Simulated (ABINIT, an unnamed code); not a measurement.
# AlAs (F-43m): Raman and infrared activity

Which lines does AlAs (F-43m) show in Raman and infrared spectra?

Method: DFT LDA, scalar-relativistic, plane waves, HGH norm-conserving pseudopotentials, in ABINIT 10.8.3.

This is a report of a sequence of runs, with most program output left out.

**1. The starting structure**

It takes space group F-43m (No. 216, cubic). The conventional cell has a = 5.625 Å, b = 5.625 Å, c = 5.625 Å, α = 90.00°, β = 90.00°, γ = 90.00°. Nearest to Al lie 4 As at 2.44 Å. Nearest to As lie 4 Al at 2.44 Å. Farther neighbours are not listed.

**2. Relaxing the cell and atoms**

Frequencies change by per cents with a per cent of volume, so the structure is first brought to rest at this level of theory.

The starting cell comes from a relaxation made beforehand in the unnamed code (LDA, PseudoDojo NC).

Contents of relax.abi:

```
# relaxation
ionmov 2
optcell 2
ecutsm 0.5
dilatmx 1.08
ntime 40
tolmxf 2.0d-06
tolvrs 1.0d-14
prtwf 0
prtden 0
chksymtnons 0

# basis, mesh and filling
ecut 20.0
ixc 7
ngkpt 8 8 8
nshiftk 1
shiftk 0.0 0.0 0.0
istwfk *1
occopt 1
nband 4
nstep 100
diemac 9.0
prtebands 0
prtgsr 0

# cell and atoms
acell 3*1.0 Angstrom
rprim 
    0.0 2.81225807 2.81225807
    2.81225807 0.0 2.81225807
    2.81225807 2.81225807 0.0
ntypat 2
znucl 13 33
natom 2
typat 1 2
xred 
    0.0 0.0 0.0
    0.25 0.25 0.25
pp_dirpath "./pseudo"
pseudos "Al.hgh, As.hgh"
```

The run is started by

```console
$ OMP_NUM_THREADS=1 mpirun -n 2 abinit relax.abi > relax.log
```

Hardware: 2 MPI ranks of Arm Neoverse V2, shared host.

The steps of the relaxation:

| step | energy less that of the first step (eV) | largest force (eV/Å) | volume (Å³) |
| --- | --- | --- | --- |
| 1 | 0.0000 | 0.0000 | 44.48 |
| 2 | -0.0002 | 0.0000 | 44.42 |
| 3 | -0.0004 | 0.0000 | 44.20 |
| 4 | -0.0004 | 0.0000 | 44.20 |

| conventional cell, symmetrised | before | after | change |
| --- | --- | --- | --- |
| a (Å) | 5.625 | 5.613 | -0.2 % |
| b (Å) | 5.625 | 5.613 | -0.2 % |
| c (Å) | 5.625 | 5.613 | -0.2 % |
| volume (Å³/atom) | 22.24 | 22.10 | -0.6 % |

Final coordinates:

```cif
data_structure
_symmetry_space_group_name_H-M 'P 1'
_symmetry_Int_Tables_number 1
_cell_length_a 3.9687
_cell_length_b 3.9687
_cell_length_c 3.9687
_cell_angle_alpha 60.000
_cell_angle_beta 60.000
_cell_angle_gamma 60.000
_cell_volume 44.20
loop_
_atom_site_label
_atom_site_type_symbol
_atom_site_fract_x
_atom_site_fract_y
_atom_site_fract_z
_atom_site_occupancy
Al1 Al 0.00000 0.00000 0.00000 1
As2 As 0.25000 0.25000 0.25000 1
```

Numbers from this step:

* volume per atom: 22.10 Å³
* pressure: -5.13e-5 GPa

The volume changes by -0.6 % from the cell with which this run began.

**3. Ground state**

First-order wavefunctions inherit every error of the ground state, hence the very tight tolvrs. The mesh is shifted off Γ, since shifted meshes converge sums over the zone faster.

Contents of gs.abi:

```
# ground state
tolvrs 1.0d-16
prtden 1
prtwf 1

# basis, mesh and filling
ecut 20.0
ixc 7
ngkpt 6 6 6
nshiftk 4
shiftk 
    0.5 0.5 0.5
    0.5 0.0 0.0
    0.0 0.5 0.0
    0.0 0.0 0.5
istwfk *1
occopt 1
nband 4
nstep 100
diemac 9.0
prtebands 0
prtgsr 0

# cell and atoms
acell 3*1.0 Angstrom
rprim 
    0.0 2.806295537 2.806295537
    2.806295537 0.0 2.806295537
    2.806295537 2.806295537 0.0
ntypat 2
znucl 13 33
natom 2
typat 1 2
xred 
    0.0 0.0 0.0
    0.25 0.25 0.25
pp_dirpath "./pseudo"
pseudos "Al.hgh, As.hgh"
```

The run is started by

```console
$ OMP_NUM_THREADS=1 mpirun -n 2 abinit gs.abi > gs.log
```

Read from the output:

| Property | Result |
| --- | --- |
| pressure | -0.2922 GPa |

The cell stands at -0.29 GPa: the relaxation ran with a smoothed cutoff and on another k mesh.

**4. The gap at rest**

Empty bands on the ground state's density check that the gap assumed so far is there in this cell.

Contents of gap.abi:

```
# empty bands on the ground state's density
iscf -2
getden_filepath "gso_DEN"
tolwfr 1.0d-12
nbdbuf 2
prtwf 0

# basis, mesh and filling
ecut 20.0
ixc 7
ngkpt 8 8 8
nshiftk 1
shiftk 0.0 0.0 0.0
istwfk *1
occopt 1
nband 8
nstep 100
diemac 9.0
prtebands 0
prtgsr 0

# cell and atoms
acell 3*1.0 Angstrom
rprim 
    0.0 2.806295537 2.806295537
    2.806295537 0.0 2.806295537
    2.806295537 2.806295537 0.0
ntypat 2
znucl 13 33
natom 2
typat 1 2
xred 
    0.0 0.0 0.0
    0.25 0.25 0.25
pp_dirpath "./pseudo"
pseudos "Al.hgh, As.hgh"
```

The run is started by

```console
$ OMP_NUM_THREADS=1 mpirun -n 2 abinit gap.abi > gap.log
```

Numbers from this step:

```yaml
gap_on_the_k_mesh: 1.329 eV
```

In this cell the gap on the mesh is 1.3 eV, indirect (smallest direct 2.1 eV), so fixed occupations hold.

**5. Zone-centre response**

The derivative of the wavefunctions by k comes first, since the response to a field is built on it; then the field and the displacements that symmetry doesn't supply are solved at q = 0. By the 2n+1 theorem the first-order wavefunctions also give third derivatives: Raman tensors and the non-linear susceptibility.

It reads the wavefunctions written in step 3.

Contents of dfpt_gamma.abi:

```
ndtset 3

# common to the responses
getwfk_filepath "gso_WFK"
kptopt 2
nqpt 1
qpt 0.0 0.0 0.0
asr 0
chneut 0

# d/dk
rfelfd1 2
rfdir1 1 1 1
iscf1 -3
tolwfr1 1.0d-20

# displacements, field
rfphon2 1
rfatpol2 1 2
rfdir2 1 1 1
rfelfd2 3
getddk2 1
tolvrs2 1.0d-10
prepanl2 1
prtden2 1

# third order
optdriver3 5
getden_filepath3 "gso_DEN"
get1den3 2
get1wf3 2
getddk3 1
d3e_pert1_elfd3 1
d3e_pert1_phon3 1
d3e_pert1_atpol3 1 2
d3e_pert1_dir3 1 1 1
d3e_pert2_elfd3 1
d3e_pert2_dir3 1 1 1
d3e_pert3_elfd3 1
d3e_pert3_dir3 1 1 1
usepead3 1
tolvrs3 1.0d-10

# basis, mesh and filling
ecut 20.0
ixc 7
ngkpt 6 6 6
nshiftk 4
shiftk 
    0.5 0.5 0.5
    0.5 0.0 0.0
    0.0 0.5 0.0
    0.0 0.0 0.5
istwfk *1
occopt 1
nband 4
nstep 100
diemac 9.0
prtebands 0
prtgsr 0

# cell and atoms
acell 3*1.0 Angstrom
rprim 
    0.0 2.806295537 2.806295537
    2.806295537 0.0 2.806295537
    2.806295537 2.806295537 0.0
ntypat 2
znucl 13 33
natom 2
typat 1 2
xred 
    0.0 0.0 0.0
    0.25 0.25 0.25
pp_dirpath "./pseudo"
pseudos "Al.hgh, As.hgh"
```

The run is started by

```console
$ OMP_NUM_THREADS=1 mpirun -n 2 abinit dfpt_gamma.abi > dfpt_gamma.log
```

Read from the output:

```
miss of the charge sum rule                                       : 0.004297 e
largest acoustic frequency at the zone centre before the sum rule : 1.66 cm⁻¹
highest optical zone-centre mode (no LO-TO term)                  : 357.5 cm⁻¹
lowest optical zone-centre mode                                   : 357.5 cm⁻¹
mean high-frequency dielectric constant                           : 9.404
largest Born charge in size (third of the trace)                  : 2.143 e
```

Born charge (rows field, columns displacement), before the sum rule (e), principal values of the symmetric part by kind of site:

| atom | atoms with these values | low | middle | high | mean |
| --- | --- | --- | --- | --- | --- |
| Al1 | 1 | 2.14 | 2.14 | 2.14 | 2.14 |
| As2 | 1 | -2.14 | -2.14 | -2.14 | -2.14 |

In full for Al1:

```
2.14 0.00 0.00
0.00 2.14 0.00
0.00 0.00 2.14
```

High-frequency dielectric tensor:

```
9.40 0.00 0.00
0.00 9.40 0.00
0.00 0.00 9.40
```

The acoustic modes at Γ come out as far as 1.7 cm⁻¹ from zero, where they should vanish, a small numerical error; the Born charges miss their sum rule by 0.0043 e, which is good.

**6. Modes with the sum rule**

anaddb reads the merged derivatives, imposes the acoustic sum rule and charge neutrality, and adds the LO-TO term along chosen directions.

Contents of anaddb.abi:

```
ddb_filepath "gamma_DDB"
output_file "anaddb.abo"
outdata_prefix "anaddb"
asr 1
chneut 1
enunit 2
eivec 1
nph1l 1
qph1l 0.0 0.0 0.0 1.0
dieflag 1
nph2l 3
qph2l 
    1.0 0.0 0.0 0.0
    0.0 0.0 1.0 0.0
    1.0 1.0 1.0 0.0
nlflag 1
ramansr 1
alphon 1
prtmbm 1
```

Contents of mrgddb.in:

```
gamma_DDB
merged
3
dfpt_gammao_DS2_DDB
dfpt_gammao_DS3_DDB
gso_DDB
```

The run is started by

```console
$ mrgddb < mrgddb.in > mrgddb.log
$ OMP_NUM_THREADS=1 anaddb anaddb.abi > anaddb.log
```

Read from the output:

```yaml
mean_static_dielectric_constant: 11.42
highest_mode_moved_by_the_lo_to_term: 393.9 cm⁻¹
```

No LO-TO term; unit eigenvectors of the mass-weighted matrix, from anaddb's displacements. Modes at Γ, with each element's share of the kinetic energy:

| mode | frequency (cm⁻¹) | symmetry | Al % | As % |
| --- | --- | --- | --- | --- |
| 1 | 0.0 | acoustic | 26 | 74 |
| 2 | 0.0 | acoustic | 26 | 74 |
| 3 | 0.0 | acoustic | 26 | 74 |
| 4 | 357.5 | T2 | 74 | 26 |
| 5 | 357.5 | T2 | 74 | 26 |
| 6 | 357.5 | T2 | 74 | 26 |

Displacements in mode 5 (357.5 cm⁻¹), the largest set to 1:
```
Al1  0.00 -1.00  0.00
As2  0.00  0.36  0.00
```

Trace of the oscillator strength, degenerate modes summed. Infrared lines, with heights relative to the strongest:

| position (cm⁻¹) | lines merged | IR intensity, relative |
| --- | --- | --- |
| 358 | 3 | 100 |

From anaddb's Raman susceptibilities, degenerate modes summed; transverse modes, the longitudinal lines of polar modes are not listed. Lines of the Raman spectrum (strongest = 100):

| position (cm⁻¹) | lines merged | Raman activity (Å⁴/amu), powder, relative |
| --- | --- | --- |
| 358 | 3 | 100 |

Static dielectric tensor (ions relaxed, fixed cell):

```
11.42  0.00  0.00
 0.00 11.42  0.00
 0.00  0.00 11.42
```

Non-linear optical d (pm/V). Tensor:

| field along | xx | yy | zz | yz | xz | xy |
| --- | --- | --- | --- | --- | --- | --- |
| x | 0 | 0 | 0 | 31.94 | 0 | 0 |
| y | 0 | 0 | 0 | 0 | 31.94 | 0 |
| z | 0 | 0 | 0 | 0 | 0 | 31.94 |

The rule moves no optical mode by more than 0.1 cm⁻¹.

**7. The same in the unnamed code**

The same cell goes through another code, with its own cutoff. The potentials differ. Its k mesh is centred on Γ.

This step: DFT LDA, scalar-relativistic, plane waves, PseudoDojo norm-conserving pseudopotentials (unnamed code).

Contents of input.yaml:

```yaml
crystal:
  lattice:
    - [0.0, 2.8062955367, 2.8062955367]
    - [2.8062955367, 0.0, 2.8062955367]
    - [2.8062955367, 2.8062955367, 0.0]
  atoms:
    - { symbol: Al, position: [0.0, 0.0, 0.0] }
    - { symbol: As, position: [0.25, 0.25, 0.25] }
kpoints:
  mp_grid: { grid: [8, 8, 8] }
hamiltonian:
  xc: lda
  pseudopotentials: { kind: nc, accuracy: standard }
scf:
  occupations: { method: fixed }
output:
  eigenvalues: true
phonons:
  method: dfpt
  dielectric: true
  rigid_motions: translations
  raman: true
```

The run is started by

```console
$ dft run input.yaml --threads 2 --pin off --max-ram 4096MiB --backend cpu --events-out ev --progress --plain --runs-dir out
```

The job ended after 4 min (2 threads; peak memory 0.95 GiB).

This step gave:

```yaml
gap_on_the_k_mesh: 1.311 eV
sum_rule_residual_before_enforcement: 6.83e-4 eV/Å²
miss_of_the_charge_sum_rule: 0.001087 e
estimated_error_of_the_dielectric_tensor: 0.03005
estimated_error_of_the_born_charges: 0.01639 e
highest_optical_zone_centre_mode_no_lo_to_term: 361.5 cm⁻¹
lowest_optical_zone_centre_mode: 361.5 cm⁻¹
mean_high_frequency_dielectric_constant: 9.360
largest_born_charge_in_size_third_of_the_trace: 2.127 e
mean_static_dielectric_constant: 11.30
highest_mode_moved_by_the_lo_to_term: 397.3 cm⁻¹
```

Transverse modes. Infrared lines, with heights relative to the strongest:

| position (cm⁻¹) | label | IR intensity ((D/Å)²/amu), degenerate modes summed, relative |
| --- | --- | --- |
| 362 | T2 | 100 |

Activity x (w_L - w)^4 (n + 1)/w, 532 nm, 300 K. Raman lines, with heights relative to the strongest:

| position (cm⁻¹) | label | Stokes intensity, strongest 100 |
| --- | --- | --- |
| 362 | T2 | 100 |

The log warns that the force constants on this k mesh are to be taken as unconverged.

**8. Side by side: ABINIT HGH and the unnamed code, PseudoDojo**

Numbers from this step:

| Quantity | Value |
| --- | --- |
| root-mean-square difference | 4 cm⁻¹ |
| largest difference | 4 cm⁻¹ |

Optical modes, paired by symmetry label. Frequencies side by side, by row:

| q (reciprocal lattice) | mode | ABINIT HGH (cm⁻¹) | unnamed code, PseudoDojo (cm⁻¹) |
| --- | --- | --- | --- |
| 0 0 0 | 4 | 357.5 | 361.5 |
| 0 0 0 | 5 | 357.5 | 361.5 |
| 0 0 0 | 6 | 357.5 | 361.5 |

The two runs side by side. Further quantities:

| quantity | ABINIT HGH | unnamed code, PseudoDojo |
| --- | --- | --- |
| mean ε∞ | 9.404 | 9.36 |
| largest Born charge in size (e; the first before, the second after the charge sum rule) | 2.143 | 2.127 |
| summed IR intensity ((D/Å)²/amu) | 15.99 | 15.79 |
| summed Raman activity (Å⁴/amu) | 216.7 | 200.6 |

At the zone centre the largest difference (acoustic modes at Γ apart) is 1 % of the highest mode; the summed Raman activity differs by 8.0 %.

**9. Results**

| Property | Result |
| --- | --- |
| space group after relaxation | F-43m |
| volume per atom | 22.1 Å³ |
| highest optical zone-centre mode (no LO-TO term) | 357.5 cm⁻¹ |
| highest mode moved by the LO-TO term | 393.9 cm⁻¹ |
| mean high-frequency dielectric constant | 9.40 |
| largest Born charge in size (third of the trace) | 2.14 e |
| mean static dielectric constant | 11.4 |
| imaginary optical modes at the zone centre (no q mesh in this session) | none |
| largest difference from the unnamed code, PseudoDojo | 4 cm⁻¹ |

What this shows: The largest Raman activity of AlAs (F-43m) lies at 358 cm⁻¹ and the strongest infrared line at 358 cm⁻¹ (transverse modes). At the LDA level the optical modes of AlAs (F-43m) at the zone centre (no LO-TO term) lie at 358 cm⁻¹. Along the directions run, the highest mode that the macroscopic field moves lies at 394 cm⁻¹. Lattice motion raises the mean dielectric constant from 9.404 to 11.42. The Raman intensities rest on static tensors of the transverse modes; green light lies near or above this gap, where resonance changes them. The Born charge of Al is 2.139 e against a formal charge of +3: moving the atom carries less polarisation than a rigid ion would, as is usual in tetrahedral, largely covalent crystals. The Lyddane-Sachs-Teller relation holds: (ωLO/ωTO)² is 1.21 and ε₀/ε∞ is 1.21. ABINIT HGH and the unnamed code, PseudoDojo differ by 4.0 cm⁻¹ in the root mean square and by 4.0 cm⁻¹ at most, 1.1 % of the highest mode compared (acoustic modes at Γ left out); the two use different potentials, and the cell was not relaxed for the second set. These are harmonic frequencies at zero temperature: anharmonic shifts and linewidths and thermal expansion are left out. The HGH files keep few electrons and have no core correction, which is cheap but rough for As. The unnamed code's log warns that force constants on this k mesh are to be taken as unconverged.

[Host names and launcher messages were left out of these logs when they were recorded.]

[Logs are printed without paths, hosts, clocks, repeated set-up lines and the standing remarks that a program may print on its own settings, such as how far it seeks lower states.]

[Hosts, paths, dates, database ids (printed as entryN), source tags and the programs' standing remarks are cut or masked in the printed files.]
